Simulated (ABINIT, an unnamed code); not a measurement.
# RbH (Fm-3m): one GW calculation in two programs, part 2 of 2

At matched settings, how closely do two programs agree for RbH (Fm-3m)?

ABINIT 10.8.3.22 (patched build) and the unnamed code; LDA and many-body steps on it, plane waves. Known limits of the many-body steps: not at the basis limit; no spin-orbit coupling.

So far. Step 3 (Screening, 4×4×4 mesh, 55 bands, screening to 114.3 eV): Local fields lower ε∞ by 13 %. Step 4 (ABINIT, norm-conserving, Godby-Needs plasmon pole): The gap on the mesh goes from 2.54 eV to 5.02 eV, a correction of +2.48 eV.

The database entry behind the starting cell differs from later determinations by our own check (0.1 to 0.3 % short, probably kX units), so it need not match the best structure at ambient conditions.

### 6. ABINIT, norm-conserving, contour deformation

This step: G0W0 on LDA, plane waves, norm-conserving pseudopotentials.

run.abi reads:

```
acell 3*1.0 Angstrom
rprim 
  0.000000000000 3.018500000000 3.018500000000
  3.018500000000 0.000000000000 3.018500000000
  3.018500000000 3.018500000000 0.000000000000
ntypat 2
znucl 37 1
natom 2
typat 1 2
xred 
  0.000000000000 0.000000000000 0.000000000000
  0.500000000000 0.500000000000 0.500000000000
pp_dirpath "pseudos"
pseudos "Rb.upf, H.upf"
ecut 31
ngkpt 4 4 4
nshiftk 1
shiftk 0 0 0
kptopt 1
chksymbreak 0
istwfk *1
occopt 1
irdwfk 1
optdriver 4
nband 55
gwcalctyp 2
ecutsigx 31
symsigma 1
nkptgw 2
kptgw 
  0.5000000000 0.0000000000 0.0000000000
  0.0000000000 0.0000000000 0.0000000000
bdgw 
  3 8
  2 9
ecuteps 4.2
irdscr 1
indata_prefix "in"
outdata_prefix "out"
tmpdata_prefix "tmp"
```

The run is started by

```bash
abinit run.abi > log
```

Numbers of over 12 decimals in the logs are rounded to 6 here.

Log:

```text
.Version 10.8.3.22 of ABINIT. v10.8.2 released Aug 2026.

 Symmetries : space group Fm -3 m (#225); Bravais cF (face-center cubic)
[... echo of the input left out ...]
== DATASET  1 ==================================================================
-   mpi_nproc: 1, omp_nthreads: -1 (-1 if OMP is not activated)

--- !DatasetInfo
iteration_state: {dtset: 1, }
dimensions: {natom: 2, nkpt: 8, mband: 55, nsppol: 1, nspinor: 1, nspden: 1, mpw: 3119, }
cutoff_energies: {ecut:  31.0, pawecutdg:  -1.0, }
electrons: {nelect:   1.00000000E+01, charge:   0.00000000E+00, occopt:   1.00000000E+00, tsmear:   1.00000000E-02, }

 SIGMA: Calculation of the GW corrections

 Based on a program developped by R.W. Godby, V. Olevano, G. Onida, and L. Reining.
 Incorporated in ABINIT by V. Olevano, G.-M. Rignanese, and M. Torrent.
.Using double precision arithmetic ; gwpc =  8

[... cell and pseudopotentials left out ...]
--------------------------------------------------------------------------------

 ==== K-mesh for the wavefunctions ====
 Number of points in the irreducible wedge :     8
[... list of points left out ...]
 Together with 48 symmetry operations and time-reversal symmetry
 yields    64 points in the full Brillouin Zone.

 ==== Q-mesh for screening function ====
 Number of points in the irreducible wedge :     8
[... list of points left out ...]
 Together with 48 symmetry operations and time-reversal symmetry
 yields    64 points in the full Brillouin Zone.

 vcoul_init : cutoff-mode = AUXILIARY_FUNCTION
 q-points for optical limit:   1
     1)      0.000010    0.000020    0.000030
 setmesh: FFT mesh size selected  =    45x   45x   45
          total number of points  =        91125

 Number of electrons calculated from density =   10.0000; Expected =   10.0000
[...]
number of omega for Sigma on real axis              0
 max omega for Sigma on real axis  [eV]           0.00
 zcut for avoiding poles [eV]                     0.10

 EPSILON^-1 parameters (SCR file):
 dimension of the eps^-1 matrix on file            169
 dimension of the eps^-1 matrix used               169
 number of plane-waves for wavefunctions          3119
 number of bands                                    55
 number of q-points in IBZ                           8
 number of frequencies                              24
 number of real frequencies                         16
 number of imag frequencies                          8

 matrix elements of self-energy operator (all in [eV])

 Perturbative Calculation

--- !SelfEnergy_ee
iteration_state: {dtset: 1, }
kpoint     : [   0.500,    0.000,    0.000, ]
spin       : 1
KS_gap     :    2.536
QP_gap     :    4.772
Delta_QP_KS:    2.236
data: !SigmaeeData |
     Band     E0 <VxcDFT>   SigX SigC(E0)      Z dSigC/dE  Sig(E)    E-E0       E
        3 -10.629 -15.147 -20.890   2.962   0.741  -0.349 -17.209  -2.061 -12.691
        3   0.000   0.000   0.000   0.019   0.000   0.000   0.014   0.014   0.014
        4 -10.629 -15.147 -20.890   2.962   0.741  -0.349 -17.209  -2.061 -12.691
[...]
--- !SelfEnergy_ee
iteration_state: {dtset: 1, }
kpoint     : [   0.000,    0.000,    0.000, ]
spin       : 1
KS_gap     :    8.543
QP_gap     :   10.357
Delta_QP_KS:    1.814
data: !SigmaeeData |
     Band     E0 <VxcDFT>   SigX SigC(E0)      Z dSigC/dE  Sig(E)    E-E0       E
[...]
9   6.044  -8.470  -3.307  -3.327   0.764  -0.310  -7.068   1.402   7.446
        9   0.000   0.000   0.000  -0.009   0.000   0.000  -0.007  -0.007  -0.007

== END DATASET(S) ==============================================================
================================================================================

 -outvars: echo values of variables after computation  --------
           etotal      0.0000000000E+00
            nband          55
             nkpt           8
          spgroup         225
 [... the other variables as echoed above ...]

 Calculation completed.
```

Numbers from this step:

```yaml
g0w0_gap_on_the_points_computed: 4.772 eV
starting_gap_on_the_mesh: 2.536 eV
k_of_the_valence_top: 0.5, 0, 0
k_of_the_conduction_bottom: 0.5, 0, 0
z_at_the_valence_top: 0.722
z_at_the_conduction_bottom: 0.804
least_direct_g0w0_gap_on_the_computed_points: 4.772 eV
```

Against G0W0 in ABINIT (4×4×4 mesh, 55 bands, screening to 114.3 eV, Godby-Needs plasmon pole), the gap moves by −0.246 eV.

### 7. The unnamed code, norm-conserving, Godby-Needs plasmon pole

This step: unnamed code; G0W0 on LDA, plane waves, norm-conserving pseudopotentials.

G0W0 replaces the xc potential by the self-energy, built once from these orbitals. Only a window of levels is corrected, while the sums run over the empty bands that the input names.

input.yaml reads:

```yaml
crystal:
  lattice:
    - [0.0, 3.0185, 3.0185]
    - [3.0185, 0.0, 3.0185]
    - [3.0185, 3.0185, 0.0]
  atoms:
    - { symbol: Rb, position: [0.0, 0.0, 0.0] }
    - { symbol: H, position: [0.5, 0.5, 0.5] }
kpoints:
  mp_grid: { grid: [4, 4, 4] }
hamiltonian:
  xc: lda
  pseudopotentials: { kind: nc, accuracy: standard }
scf:
  occupations: { method: fixed }
gw:
  n_empty_bands: 50
  ecut_chi: 114.29
  qp_bands: [v2, c2]
  qp_kpoints: [[0.5, 0.0, 0.0], [0.0, 0.0, 0.0]]
  screening: { model: godby_needs }
  pair_densities: pseudo
  plasmon_pole_fit_frequency: 15.8327
basis:
  ecutwfc: 843.55
```

The run is started by

```bash
dft run input.yaml --threads 1 --pin off --max-ram 1382MiB --backend cpu --events-out ev --progress --plain --runs-dir out
```

Log:

```text
Warning: basis.ecutwfc = 843.55 eV is below the records' recommended 1006.821291 eV, and the density's cutoff is lower with it unless basis.ecutrho_ratio is high enough to keep the records' density cutoff: compare with a run at a higher cutoff
Engine: dft, aarch64-unknown-linux-gnu
Pseudopotentials: kind: nc
Pseudopotential: Rb, nc, valence charge 9, recommended cutoff 571.439111 eV (normal), Rb.nc.paw (PseudoDojo's, or run here from an input of PseudoDojo's; its table is named by hamiltonian.pseudopotentials.accuracy)
Pseudopotential: H, nc, valence charge 1, recommended cutoff 1006.821291 eV (normal), H.nc.paw (PseudoDojo's, or run here from an input of PseudoDojo's; its table is named by hamiltonian.pseudopotentials.accuracy)
Functional definition: SPW92
  exchange = slater_x
  correlation = pw_c
Crystal: 2 atoms, lattice volume = 55.005 Å³
Basis set: ecut = 843.55 eV, 3119 PW (Γ)
Bands: 9, of which v1, the nominal top of the filled ones, is band 5 counted from 1 (4 counted from 0)
Symmetry: 48 space group operations
Space group: Fm-3m (ITA 225), of the structure as read, at distance tolerance 3.8e-5 Å
k-points: 8 of 64
Non-local potential: Rb, projectors of the file, l = 0: 2, l = 1: 2, l = 2: 2
Non-local potential: H, projectors of the file, l = 0: 2, l = 1: 1
Initial density: superposition of atomic densities (chi_scale 0.1, normalization cell, long waves kept (reshape's long-wave potential 0.00 eV rms))
Initial wavefunctions: pseudopotential atomic-orbital guess
Functional: x = slater, c = lda
SCF iter   1: F=—  HF=-754.090643 eV  |F-HF|=—  |Δ(HF+E_count)|=         —  Δρ=3.74e-2  dr2=1.26e0  ethr=3.10e-3  ⟨swp⟩=5.4  Hψ=485  notcnv=0  defer=6
preconditioner: auto → none  [insulator: Δε(μ)=3.761 eV  Ē_g=13.581 eV  n_scr=8 (ndim 8)  ℏωp=14.2 eV  f_vac=0.000  ε∞_Penn≈2.1]
SCF iter   2: F=—  HF=-753.640155 eV  |F-HF|=—  |Δ(HF+E_count)|=   4.50e-1  Δρ=5.80e-3  dr2=3.37e-2  ethr=3.10e-3  ⟨swp⟩=2.8  Hψ=181  notcnv=0  defer=11
SCF iter   3: F=—  HF=-753.639061 eV  |F-HF|=—  |Δ(HF+E_count)|=   1.09e-3  Δρ=2.74e-3  dr2=3.28e-3  ethr=3.37e-4  ⟨swp⟩=1.8  Hψ=134  notcnv=0  defer=12
SCF iter   4: F=—  HF=-753.640445 eV  |F-HF|=—  |Δ(HF+E_count)|=   1.38e-3  Δρ=3.26e-4  dr2=6.08e-5  ethr=3.28e-5  ⟨swp⟩=2.1  Hψ=93  notcnv=0  defer=12
SCF iter   5: F=—  HF=-753.640465 eV  |F-HF|=—  |Δ(HF+E_count)|=   2.00e-5  Δρ=2.89e-5  dr2=1.81e-7  ethr=6.08e-7  ⟨swp⟩=2.8  Hψ=112  notcnv=0  defer=10
SCF iter   6: F=-753.640465 eV  HF=-753.640465 eV  |F-HF|=1.95e-10  |Δ(HF+E_count)|=   2.69e-7  Δρ=5.03e-6  dr2=7.28e-9  ethr=1.00e-9  ⟨swp⟩=7.5  Hψ=418  notcnv=0
SCF 1 converged in 6 iterations: F = -753.640465 eV  dr2 = 7.28e-9
NSCF: frozen V_eff on 8 k-points
G₀W₀ screening: q 1/8
[... further progress lines ...]
NSCF: frozen V_eff on 1 k-points
SCF converged after 6 iterations
Free energy (F): -753.640465 eV
Harris-Foulkes:  -753.640465 eV  (|F-HF|=1.95e-10)
Internal energy: -753.640465 eV  (E = F + TS)
E sigma→0 (E₀):  -753.640465 eV
Fermi energy:    2.002218 eV
--- Per-component energies (eV) ---
  E_band       = -94.733076
  E_kinetic    = 211.220012
  E_local      = -399.666339  (includes V_loc(G=0)·N_el)
  E_nonlocal   = -34.720259
  E_hartree    = 141.127994
  E_xc         = -199.834136
  E_vxc        = -153.822270  (∫ρ·V_xc dr)
  E_ewald      = -471.767737
  E_smearing   = -0.000000  (= −TS)
  E_closure    = 0.000000  (closes the sum)
  Σ components = -753.640465   (vs F -753.640465, Δ=0.00e0)
--- Band table (eV; the first three rows and the last of 8) ---
  k-point 0: bands = ["-24.1360", "-8.0215", "-8.0215", "-8.0215", "0.0001", "8.5436", "8.5937", "8.5937", "8.5937"]
  k-point 1: bands = ["-24.1165", "-8.2942", "-8.0508", "-8.0508", "0.8401", "6.3170", "8.5607", "8.5607", "8.6983"]
  k-point 2: bands = ["-24.0968", "-8.5415", "-8.0796", "-8.0796", "2.0022", "4.5358", "8.0226", "8.0226", "9.6857"]
  k-point 7: bands = ["-24.0842", "-8.3329", "-8.3329", "-8.2106", "1.5927", "6.5978", "6.5978", "7.8898", "11.7536"]
--- G₀W₀: ω_p = 15.8327 eV, 64 q-points, 50 empty bands' worth ---
  eigenvalues of the whole cell's RPA ε∞ on this k-mesh (on a slab, of 1 + 4πα/V) = 2.9022, 2.9022, 2.9022; static W/v taken at q = 0 is 0.344560
  GN-PPA: 342232/1513843 pairs with Re ω̃² < 0 across q-mesh
  bands read: the sum over 55 bands ends inside a degenerate multiplet in 1 slot, whose members it reads at an even weight; the widest, k=7: bands 55 to 56 (counted from 1) at 1/2 each
    ik  band        ε_KS         Σx   Σc(E_QP)       V_xc       Z   E_QP_lin       E_QP  E_QP is
     0     4     -8.0215   -21.0674     3.7756   -15.2204  0.7874   -10.1900   -10.0929  root
     0     5      0.0001   -12.1240     2.2991    -8.3462  0.7744    -1.5060    -1.4786  root
     0     6      8.5436    -4.5447    -3.5985    -9.0572  0.7868     9.4665     9.4576  root
     0     7      8.5937    -3.3071    -3.6322    -8.4707  0.8215    10.1534    10.1251  root
     2     4     -8.0796   -20.9985     3.7801   -15.1474  0.7786   -10.2272   -10.1506  root
     2     5      2.0022   -13.5503     2.0405   -10.0491  0.7797     0.5212     0.5415  root
     2     6      4.5358    -2.8000    -3.0799    -6.8661  0.8347     5.5308     5.5220  root
     2     7      8.0226    -3.5189    -3.4390    -8.4106  0.8257     9.4981     9.4752  root
```

It took 6.6 s on 1 thread; peak memory 0.33 GiB.

Reading the cycles: dr2 is the Hartree energy of the density residual (eV), the measure of convergence; HF is the Harris–Foulkes estimate of the energy, which meets the free energy F at convergence.

Numbers from this step:

| Property | Result |
| --- | --- |
| G0W0 gap on the points computed | 4.980 eV |
| starting gap on the mesh | 2.534 eV |
| Z at the valence top | 0.7797 |
| Z at the conduction bottom | 0.8347 |
| k of the valence top | 0, 0, -0.5 |
| k of the conduction bottom | 0, 0, -0.5 |
| gap by the linearised equation | 5.010 eV |

Against G0W0 in ABINIT (4×4×4 mesh, 55 bands, screening to 114.3 eV, Godby-Needs plasmon pole), the gap moves by −0.038 eV.

### 8. The unnamed code, PAW, contour deformation

This step: G0W0 on LDA, plane waves, PAW.

input.yaml, the sections that differ from step 7:

```yaml
hamiltonian:
  xc: lda
gw:
  n_empty_bands: 50
  ecut_chi: 114.29
  qp_bands: [v2, c2]
  qp_kpoints: [[0.5, 0.0, 0.0], [0.0, 0.0, 0.0]]
  screening: { model: contour_deformation }
# crystal, kpoints, scf: as in step 7
# basis: removed
```

Log:

```text
[...]
Crystal: 2 atoms, lattice volume = 55.005 Å³
Basis set: ecut = 420 eV, 1067 PW (Γ)
Bands: 9, of which v1, the nominal top of the filled ones, is band 5 counted from 1 (4 counted from 0)
Symmetry: 48 space group operations
[...]
k-points: 8 of 64
[...]
SCF iter   1: F=—  HF=-3186.764673 eV  |F-HF|=—  |Δ(HF+E_count)|=         —  Δρ=8.85e-3  dr2=4.42e-2  ethr=1.77e-3  ⟨swp⟩=5.2  Hψ=476  notcnv=0  defer=12
[...]
SCF iter   6: F=-3186.750267 eV  HF=-3186.750267 eV  |F-HF|=2.36e-11  |Δ(HF+E_count)|=   1.91e-9  Δρ=4.76e-7  dr2=6.35e-11  ethr=5.04e-11  ⟨swp⟩=4.4  Hψ=344  notcnv=0
SCF 1 converged in 6 iterations: F = -3186.750267 eV  dr2 = 6.35e-11
[...]
NSCF: frozen V_eff on 8 k-points
G₀W₀ screening: q 1/8
[... further progress lines ...]
[...]
SCF converged after 6 iterations
Free energy (F): -3186.750267 eV
[...]
Internal energy: -3186.750267 eV  (E = F + TS)
E sigma→0 (E₀):  -3186.750267 eV
Fermi energy:    1.943067 eV
[...]
--- Band table (eV; the first three rows and the last of 8) ---
[...]
--- G₀W₀: contour deformation, 6 samples at zero and on the imaginary axis and 3 off it, 64 q-points, 50 empty bands' worth ---
[...]
`?` marks the rows in doubt; gw_qp.tsv's column doubts and the gw_qp event give each row's grounds
[...]
0     4     -8.0767   -24.9960     3.7136   -19.5184  0.7602    -9.9852    -9.8405  root ?
     0     5     -0.0590   -12.5269     2.6337    -8.7868  0.6946    -1.2430    -1.1656  root
     0     6      8.4861    -4.9586    -3.7922    -9.5124  0.7066     9.2843     9.2476  root
     0     7      8.5329    -4.0164    -3.9313    -9.2743  0.7575     9.9317     9.8594  root
     2     4     -8.1348   -24.8895     3.7248   -19.4041  0.7573   -10.0376    -9.8954  root ?
     2     5      1.9431   -14.0434     2.2268   -10.5980  0.7354     0.6723     0.7245  root
     2     6      4.4762    -3.3632    -3.1302    -7.4865  0.8104     5.4941     5.4693  root
     2     7      7.9620    -4.1018    -3.6244    -9.0702  0.7816     9.3654     9.3060  root
```

The job ended after 3.5 s (1 thread; peak memory 0.27 GiB).

This step gave:

```yaml
g0w0_gap_on_the_points_computed: 4.745 eV
starting_gap_on_the_mesh: 2.533 eV
z_at_the_valence_top: 0.7354
z_at_the_conduction_bottom: 0.8104
k_of_the_valence_top: 0, 0, -0.5
k_of_the_conduction_bottom: 0, 0, -0.5
gap_by_the_linearised_equation: 4.822 eV
```

Against G0W0 in ABINIT (4×4×4 mesh, 55 bands, screening to 114.3 eV, contour deformation), the gap moves by −0.027 eV.

### 9. The unnamed code, norm-conserving, contour deformation

This step: G0W0 on LDA, plane waves, norm-conserving pseudopotentials.

input.yaml, as its differences from that of step 8:

```diff
@@ -12,2 +12,3 @@
   xc: lda
+  pseudopotentials: { kind: nc, accuracy: standard }
 scf:
@@ -20 +21,4 @@
   screening: { model: contour_deformation }
+  pair_densities: pseudo
+basis:
+  ecutwfc: 843.55
```

Log:

```text
[...]
Crystal: 2 atoms, lattice volume = 55.005 Å³
Basis set: ecut = 843.55 eV, 3119 PW (Γ)
Bands: 9, of which v1, the nominal top of the filled ones, is band 5 counted from 1 (4 counted from 0)
Symmetry: 48 space group operations
[...]
k-points: 8 of 64
[...]
0     6      8.5436    -4.5447    -3.7836    -9.0572  0.7069     9.3065     9.2726  root
     0     7      8.5937    -3.3071    -3.8580    -8.4707  0.7580     9.9690     9.8993  root
     2     4     -8.0796   -20.9985     3.8582   -15.1474  0.7569   -10.2805   -10.0725  root ?
     2     5      2.0022   -13.5503     2.2391   -10.0491  0.7354     0.6834     0.7402  root
     2     6      4.5358    -2.8000    -3.1106    -6.8661  0.8106     5.5141     5.4913  root
     2     7      8.0226    -3.5189    -3.5659    -8.4106  0.7821     9.4059     9.3484  root
[key lines of the parts left out:]
SCF converged after 6 iterations
Free energy (F): -753.640465 eV
Fermi energy:    2.002218 eV
```

Wall time 6.7 s (1 thread); peak memory 0.28 GiB.

This step gave:

```
G0W0 gap on the points computed : 4.751 eV
starting gap on the mesh        : 2.534 eV
k of the valence top            : 0, 0, -0.5
k of the conduction bottom      : 0, 0, -0.5
gap by the linearised equation  : 4.831 eV
```

Against G0W0 in ABINIT (4×4×4 mesh, 55 bands, screening to 114.3 eV, contour deformation), the gap moves by −0.021 eV.

### 10. The runs together

Times are wall times on the hardware named with each run, good to a factor of about two.

```tsv
run	mesh	bands	screening cutoff (eV)	DFT gap (eV)	gap on the mesh (eV)	direct (eV)	ε∞ used	time
ABINIT, norm-conserving, Godby-Needs plasmon pole	4×4×4	55	114.3	2.536	5.018	5.018	2.90	-
ABINIT, norm-conserving, contour deformation	4×4×4	55	114.3	2.536	4.772	4.772	2.91	-
unnamed code, norm-conserving, Godby-Needs plasmon pole	4×4×4	55	114.29	2.534	4.980	-	2.90	6.6 s
unnamed code, PAW, contour deformation	4×4×4	55	114.29	2.533	4.745	-	2.90	3.5 s
unnamed code, norm-conserving, contour deformation	4×4×4	55	114.29	2.534	4.751	-	2.90	6.7 s
```

### 11. Outcome

```
ABINIT, norm-conserving, Godby-Needs plasmon pole : 5.018 eV
ABINIT, norm-conserving, contour deformation      : 4.772 eV
unnamed code, norm-conserving, Godby-Needs plasmon pole : 4.980 eV
unnamed code, PAW, contour deformation                  : 4.745 eV
unnamed code, norm-conserving, contour deformation      : 4.751 eV
known limits                                      : not at the basis limit; no spin-orbit coupling
```

What this shows: unnamed code, norm-conserving, Godby-Needs plasmon pole lies −0.038 eV from ABINIT, norm-conserving, Godby-Needs plasmon pole; the starts differ by −0.002 eV and the shifts by −0.036 eV. The unnamed code solves the quasiparticle equation for its root while ABINIT linearises it; linearised, the unnamed code gives 5.010 eV, −0.008 eV from ABINIT. The unnamed code, PAW, contour deformation lies −0.027 eV from ABINIT, norm-conserving, contour deformation; the starts differ by −0.002 eV and the shifts by −0.025 eV. The unnamed code solves the quasiparticle equation for its root while ABINIT linearises it; linearised, the unnamed code gives 4.822 eV, +0.050 eV from ABINIT. The unnamed code, norm-conserving, contour deformation lies −0.021 eV from ABINIT, norm-conserving, contour deformation; the starts differ by −0.002 eV and the shifts by −0.019 eV. The unnamed code solves the quasiparticle equation for its root while ABINIT linearises it; linearised, the unnamed code gives 4.831 eV, +0.059 eV from ABINIT. Rows with PAW differ in potentials and in the treatment of core-valence exchange; only pairs with norm-conserving files and the same frequency model test the programs themselves. The unnamed code builds its density on the GW mesh itself and its time holds the whole chain; ABINIT read a density from a denser mesh. Bands and cutoff are finite, so the gap is not at the basis limit. The miss can reach some tenths of an eV and take either sign; the mesh is an error of its own. In the G0W0 runs levels were corrected at 2 k points alone, so a gap called «on the mesh» is the least over those, and an edge elsewhere would be missed. The many-body steps are scalar-relativistic: spin-orbit coupling is not in them.

[Paths, hosts, dates, memory and timing lines, banners, echoed tables and standing remarks are left out of the program output.]

[Logs are printed without paths, hosts, clocks, repeated set-up lines and the standing remarks that a program may print on its own settings, such as how far it seeks lower states.]

[Runs of the session that timed out or met a known fault of the program may be left out.]

[Hosts, paths, dates, database ids (printed as entryN), source tags and the programs' standing remarks are cut or masked in the printed files.]

[G0W0 gaps are taken among the corrected bands and points alone; a level outside them can change the order at an edge.]

[Where the unnamed code stands beside ABINIT at settings called matched, ABINIT's density can come from a denser mesh and the files from another edition; pairs whose starting gaps differed by over 0.03 eV were left out, so agreement reads better than it is.]
